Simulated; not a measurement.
# V_F in MgF2 (P4_2/mnm), charge −1, part 2 of 2

Wanted: the geometry of V_F at charge −1 in MgF2 (P4_2/mnm), and the states that it brings. We take a cell of 72 host atoms with 1 F taken out.

Plane-wave PAW DFT, PBEsol; relaxation and single points of a defect supercell at fixed charge in a uniform background.

So far: Starting point; Relaxing the atoms, PBEsol.

## 3. Single point on the relaxed structure

Level of this step: plane-wave PAW DFT, PBEsol; single point of a charged defect supercell on the structure relaxed with PBEsol; PAW set soft_1.

Defect states can disperse in a cell of this size, so the energy is taken again at a 2×2×2 shifted mesh, on the relaxed structure. This run also reports how far each state near the gap is spread.

The sampling is now a 2×2×2 shifted mesh.

File qm1.point/input.yaml:

```yaml
crystal:
  checkpoint: "../qm1.relax.run"
  host: checkpoint
total_charge: -1
basis:
  ecutwfc: 420
  xc_grid: 2
hamiltonian:
  xc: pbesol
  pseudopotentials: { kind: paw, paw: { folder: soft_1 }, xc_functional: pbe }
kpoints:
  mp_grid: { grid: [2, 2, 2], shift: [0.5, 0.5, 0.5] }
scf:
  occupations: { method: fermi_dirac, width: 0.01 }
  max_iter: 80
output:
  forces: true
  eigenvalues: true
  charged_corrections:
    epsilon: [2.03, 2.03, 2.06]
    static_epsilon: [5.73, 5.73, 4.84]
    defect_position: [0.401731, 0.598269, 0.5]
  eigenstates: { localisation: true }
  populations: true
  band_densities: [{ bands: [v1, v1] }, { bands: [c1, c1] }]
  write_density: true
  write_potential: true
  volumetric_format: npy
  elf: true
checkpoint:
  read: "../qm1.relax.run"
  write: "../qm1.point.run"
  compress: false
  write_wavefunctions: false
  write_every: 100000
```

On the command line:

```bash
$ dft run input.yaml --threads 4 --pin off --max-ram 7536MiB --backend cpu --events-out ev --progress --plain --runs-dir out
```

Numbers of over 12 decimals in the logs are rounded to 6 here.

What it wrote:

```text
[...]
crystal.checkpoint: the structure is that of <dir>, a `relax` run, at its step 6: its result, under pbesol at a charge of -1 e; 71 atoms read, 0 with a starting moment; crystal.structure_sha256 for this input is
[...]
Crystal: 71 atoms, lattice volume = 756.216 Å³
Basis set: ecut = 420 eV, 14787 PW (Γ), exchange–correlation on 128×128×128 points (8 copies of the dense FFT grid, shifted against one another)
Bands: 356, of which v1, the nominal top of the filled ones, is band 285 counted from 1 (284 counted from 0)
Symmetry: 1 space group operations
[...]
k-points: 4 of 8 (time reversal used)
[...]
Stability of the state it starts from, as read at its close in the unpolarized treatment: not read negative (Ritz values of 1 − χ₀K, real part plus size of imaginary part, from 1.0 to 1.2, by its mixing steps under no symmetry)
[...]
iter 1 solved again at ethr=8.99e-8 eV; its pass at ethr=3.10e-3 eV (dr2=5.13e-4 eV) is discarded
[...]
SCF iter   4: F=-83617.219398 eV  HF=-83617.219398 eV  |F-HF|=3.09e-9  |Δ(HF+E_count)|=   5.38e-8  Δρ=1.79e-6  dr2=2.68e-8  ethr=1.75e-11  ⟨swp⟩=11.0  Hψ=9106  notcnv=0
SCF 1 converged in 4 iterations: F = -83617.219398 eV  dr2 = 2.68e-8
[...]
SCF converged after 4 iterations
Free energy (F): -83617.219398 eV
[...]
Internal energy: -83617.219398 eV  (E = F + TS)
E sigma→0 (E₀):  -83617.219398 eV
Fermi energy:    9.329401 eV
[...]
--- Forces (eV/Å), atoms counted from 1 ---
  atom   1  Mg     0.00497906    -0.00390137     0.00439506
  atom   2  Mg     0.00379373     0.00357869    -0.00177982
  [... 6 atoms left out ...]
  atom   9  F      0.00296177     0.00376150    -0.00070491
  [... 5 atoms left out ...]
  atom  15  F      0.00109995     0.00064397     0.00141287
  [... 9 atoms left out ...]
  atom  25  Mg     0.00474354    -0.00336786     0.00347395
  [... 6 atoms left out ...]
  atom  32  F     -0.00444996     0.00009778    -0.00450515
  [... 1 atom left out ...]
  atom  34  F     -0.00194953     0.00221823    -0.00473580
  [... 12 atoms left out ...]
  atom  47  F     -0.00159812     0.00348356     0.00100562
  [... 13 atoms left out ...]
  atom  61  Mg     0.00160854    -0.00201065     0.00653824
  [... 2 atoms left out ...]
  atom  64  F     -0.00083454     0.00285984    -0.00123163
  [... 2 atoms left out ...]
  atom  67  Mg     0.00028806    -0.00281976    -0.00747645
  [... 2 atoms left out ...]
  atom  70  F     -0.00277094    -0.00151239    -0.00248937
  [... 1 atom left out ...]
  max |Σ_I F_I| component: 5.27e-6 eV/Å
[...]
F Makov-Payne    = n/a  (the rows are of the electrons' constant alone; dft place-levels tells what screens the charge)
[...]
--- Band table (eV) ---
[...]
[... further k-points left out ...]
--- Löwdin populations: 71 sites ---
  site symbol       q [e]
     0     Mg      8.3473
     1     Mg      8.3473
  [... 6 atoms left out ...]
     8      F      7.7867
  [... 5 atoms left out ...]
    14      F      7.7867
  [... 9 atoms left out ...]
    24     Mg      8.7964
  [... 6 atoms left out ...]
    31      F      7.7876
  [... 1 atom left out ...]
    33      F      7.7876
  [... 12 atoms left out ...]
    46      F      7.7945
  [... 13 atoms left out ...]
    60     Mg      8.6763
  [... 2 atoms left out ...]
    63      F      7.7866
  [... 2 atoms left out ...]
    66     Mg      8.6761
  [... 2 atoms left out ...]
    69      F      7.7867
  [... 1 atom left out ...]
  spilling = 0.004867 (of n_electrons = 570.000000)
--- Band densities, each state counted as filled ---
  window                                       electrons  max residual (eV)  cut levels
  bands: [v1, v1]                               2.000000             2.6e-9           0
  bands: [c1, c1]                               2.000000             1.4e-4           0
```

Elapsed: 49 s, on 4 threads of Intel Xeon Platinum 8223CL at 3.00GHz (Skylake/Cascade Lake), shared host; peak memory 4.7 GiB; 3.1 min of CPU time.

Under PBEsol at a 2×2×2 shifted mesh the largest force component on this structure is 0.01 eV/Å.

From eigenstates.tsv, first k-point; energies on the run's zero. The participation number counts the atoms that a state is spread over, of 71; bands count from 0.

| spin | band | energy (eV) | occupation | participation | largest share on | share |
| --- | --- | --- | --- | --- | --- | --- |
| both | 279 | 2.194 | 2.00 | 25.2 | F53 | 0.09 |
| both | 280 | 2.195 | 2.00 | 28.1 | F34 | 0.08 |
| both | 281 | 2.277 | 2.00 | 14.3 | F47 | 0.19 |
| both | 282 | 2.376 | 2.00 | 11.2 | F29 | 0.22 |
| both | 283 | 2.483 | 2.00 | 9.5 | F29 | 0.30 |
| both | 284 | 8.159 | 2.00 | 7.0 | Mg25 | 0.24 |
| both | 285 | 10.494 | 0.00 | 66.5 | F39 | 0.02 |
| both | 286 | 11.416 | 0.00 | 48.3 | Mg67 | 0.04 |
| both | 287 | 11.497 | 0.00 | 57.8 | Mg25 | 0.03 |
| both | 288 | 11.949 | 0.00 | 47.6 | F39 | 0.04 |
| both | 289 | 12.276 | 0.00 | 25.7 | Mg25 | 0.08 |

Under PBEsol at the first k-point of a 2×2×2 shifted mesh, the highest filled state is spread over 7 of 71 atoms, and the lowest empty one, 2.33 eV above it, is spread over 66 of 71 atoms.

Valence electrons by atom (Löwdin), nearest atoms first, with the excess over far atoms of the same element, which can also hold differences between inequivalent host sites (the log counts sites from 0):

| atom | distance from the centre (Å) | electrons | excess |
| --- | --- | --- | --- |
| Mg25 | 1.67 | 8.796 | 0.449 |
| Mg67 | 1.79 | 8.676 | 0.329 |
| Mg61 | 1.80 | 8.676 | 0.329 |
| F47 | 2.57 | 7.794 | 0.015 |
| F70 | 2.83 | 7.787 | 0.007 |
| F15 | 2.83 | 7.787 | 0.007 |
| F64 | 2.83 | 7.787 | 0.007 |
| F9 | 2.83 | 7.787 | 0.007 |

Smooth density of the highest filled band in the ab plane at fractional z = 0.500, through the centre, with atoms of Mg and F within 0.45 Å of it.

Values in Å⁻³, 13 rows by 16 columns, each cell a mean:
```
0.00 0.00 0.00 0.00 0.00 0.00 0.00 0.00 0.00 0.00 0.00 0.00 0.00 0.00 0.00 0.00
0.00 0.00 0.00 0.00 0.00 0.00 0.00 0.00 0.00 0.02 0.00 0.00 0.00 0.00 0.00 0.00
0.00 0.00 0.00 0.00 0.01 0.01 0.02 0.02 0.01 0.00 0.00 0.00 0.00 0.00 0.00 0.00
0.00 0.00 0.00 0.01 0.02 0.03 0.08 0.06 0.03 0.01 0.00 0.00 0.00 0.00 0.00 0.00
0.00 0.00 0.00 0.02 0.05 0.12 0.16 0.13 0.07 0.02 0.01 0.00 0.00 0.00 0.00 0.00
0.00 0.00 0.00 0.02 0.06 0.12 0.17 0.15 0.08 0.02 0.00 0.00 0.00 0.00 0.00 0.00
0.00 0.00 0.00 0.01 0.03 0.06 0.09 0.08 0.03 0.01 0.00 0.00 0.00 0.00 0.00 0.00
0.00 0.01 0.01 0.00 0.01 0.02 0.02 0.02 0.01 0.12 0.02 0.00 0.00 0.00 0.00 0.00
0.00 0.00 0.00 0.00 0.00 0.00 0.00 0.00 0.00 0.01 0.02 0.00 0.00 0.00 0.00 0.00
0.00 0.00 0.00 0.00 0.00 0.00 0.00 0.00 0.00 0.00 0.00 0.00 0.00 0.00 0.00 0.00
0.00 0.00 0.00 0.00 0.00 0.00 0.00 0.00 0.00 0.00 0.00 0.00 0.00 0.00 0.00 0.00
0.00 0.00 0.00 0.00 0.00 0.00 0.00 0.00 0.00 0.00 0.00 0.00 0.00 0.00 0.00 0.00
0.00 0.00 0.00 0.00 0.00 0.00 0.00 0.00 0.00 0.00 0.00 0.00 0.00 0.00 0.00 0.00
```
Columns run along a (9.1 Å), rows up along b (9.1 Å). Atoms in or near the plane, at fractional coordinates: Mg at (0.25, 0.25), F at (0.40, 0.10), F at (0.10, 0.40), Mg at (0.27, 0.73), F at (0.10, 0.90), Mg at (0.75, 0.25), F at (0.90, 0.10), F at (0.60, 0.40), Mg at (0.75, 0.75), F at (0.90, 0.60), F at (0.60, 0.90).

Smooth density of the lowest empty band in the ab plane at fractional z = 0.500, through the centre, with atoms of Mg and F within 0.45 Å of it.

Ten even steps from '_' (0.00 × 1e-2 Å⁻³) to '@' (3.06 × 1e-2 Å⁻³), each cell a mean:
```
________________________________________....________
__..**==______________________**%%..____..........__
__..**--______________________--++______..........__
________________________________________..........__
__________________________________________........__
____________________________________________....____
__________________........__________________________
________________..::::::....________________________
______________..::------::....______________..--::__
______________..::--====--::..______________::##==__
______________..::--------::..________________::..__
________________..::::::::..________________________
__________________........__________________________
__..--..______________________::--________......____
__--@@--____________________..**@@..____..........__
____::..______________________..::______..........__
__________________________________________..........
..____..______________________________....__........
..........______________________....________________
__..........__________________........______________
__............____..--::______............__..==--__
__............____::**++______..........____::@@**__
__..........________....__________......______--::__
______________________________________....__________
```
Columns run along a (9.1 Å), rows up along b (9.1 Å). Atoms in or near the plane, at fractional coordinates: Mg at (0.25, 0.25), F at (0.40, 0.10), F at (0.10, 0.40), Mg at (0.27, 0.73), F at (0.10, 0.90), Mg at (0.75, 0.25), F at (0.90, 0.10), F at (0.60, 0.40), Mg at (0.75, 0.75), F at (0.90, 0.60), F at (0.60, 0.90).

Valence density in the ab plane at fractional z = 0.500, through the centre, with atoms of Mg and F within 0.45 Å of it. It is the smooth field of the valence electrons, not physical close to the nuclei.

Values in e/Å³, 13 rows by 16 columns, each cell a mean:
```
 1  4  2  0  0  0  0  0  1  5  3  0  0  0  0  0
 1  8  5  0  0  0  0  0  1  7  4  0  0  0  0  0
 0  1  0  1  3  1  0  0  0  0  0  4  6  0  0  0
 0  0  0  3 18  4  0  0  0  0  0  8 12  1  0  0
 0  0  0  0  1  0  0  0  0  0  0  0  0  1  6  2
 0  0  0  0  0  0  0  0  0  0  0  0  0  2  8  3
 0  1  1  0  0  0  0  0  0  1  1  0  0  0  0  0
 1  9  4  0  0  0  0  0  1  9  5  0  0  0  0  0
 1  3  2  1  1  0  0  0  0  3  2  1  1  0  0  0
 0  0  0  8 17  1  0  0  0  0  0  9 16  1  0  0
 0  0  0  1  3  1  1  1  0  0  0  2  3  1  1  1
 0  0  0  0  0  2 10  4  0  0  0  0  0  2 10  4
 0  0  0  0  0  1  2  1  0  0  0  0  0  1  3  1
```
Columns run along a (9.1 Å), rows up along b (9.1 Å). Atoms in or near the plane, at fractional coordinates: Mg at (0.25, 0.25), F at (0.40, 0.10), F at (0.10, 0.40), Mg at (0.27, 0.73), F at (0.10, 0.90), Mg at (0.75, 0.25), F at (0.90, 0.10), F at (0.60, 0.40), Mg at (0.75, 0.75), F at (0.90, 0.60), F at (0.60, 0.90).

From the caveats of place-levels on the PBEsol run of this state at a 2×2×2 shifted mesh, each cut to its opening words:

- charge −1: its displacements don't fall off away from the defect: farther atoms stand 0.033 Å off the host's places

## 4. Results

```json
{
 "charge": "−1",
 "total moment": "none, the run has no spin polarisation",
 "energy gained in the first finished relaxation of this state as set up": "1.73 eV, from the randomly displaced start",
 "largest displacement from the ideal sites": "0.29 Å",
 "atoms nearest to the centre": "Mg 1.67, Mg 1.79, Mg 1.80, F 2.57, F 2.83, F 2.83, F 2.83, F 2.83, F 2.85, F 2.85, F 2.86, F 2.86 Å",
 "correction by place-levels, image charge and alignment (PBEsol)": "0.47 eV",
 "highest filled state at the first k-point": "spread over 7 of 71 atoms",
 "lowest empty state at the first k-point": "2.33 eV above it, spread over 66 of 71 atoms"
}
```

What this shows: At charge −1 the cell relaxes by 1.73 eV from its start (a figure that depends in part on that start) in its first finished relaxation; after the last one (PBEsol) atoms stand up to 0.29 Å from the ideal sites; at the first k-point the highest filled state is spread over 7 of 71 atoms and the lowest empty one lies 2.33 eV above it. place-levels (PBEsol) holds charge −1 at 0 μB, and puts (0/−1) at 6.40 eV above the valence top, with a gap of 7.19 eV. The energy fell by 1.728 eV from the randomly displaced start; against the sites as typed, Mg25 ends farthest off, by 0.29 Å, once the mean shift is taken out. Against a neutral run at the same places, place-levels reads the difference in charge as narrow (1.05 Å where it is widest against the cell, wide from 1.57 Å); the carrier so read can be that of either run. What this leaves open: PBEsol makes the gap too small and tends to spread out bound carriers.

[Logs are printed without paths, hosts, clocks, repeated set-up lines and the standing remarks that a program may print on its own settings, such as how far it seeks lower states.]

[Hosts, paths, dates, database ids (printed as entryN), source tags and the programs' standing remarks are cut or masked in the printed files.]

[A defect's name tells the site on which it was built; relaxed atoms can leave that site.]

[For some hosts the program warned that the k-mesh of the response run may be too coarse for force constants and the static dielectric constant; such warnings are not shown here.]
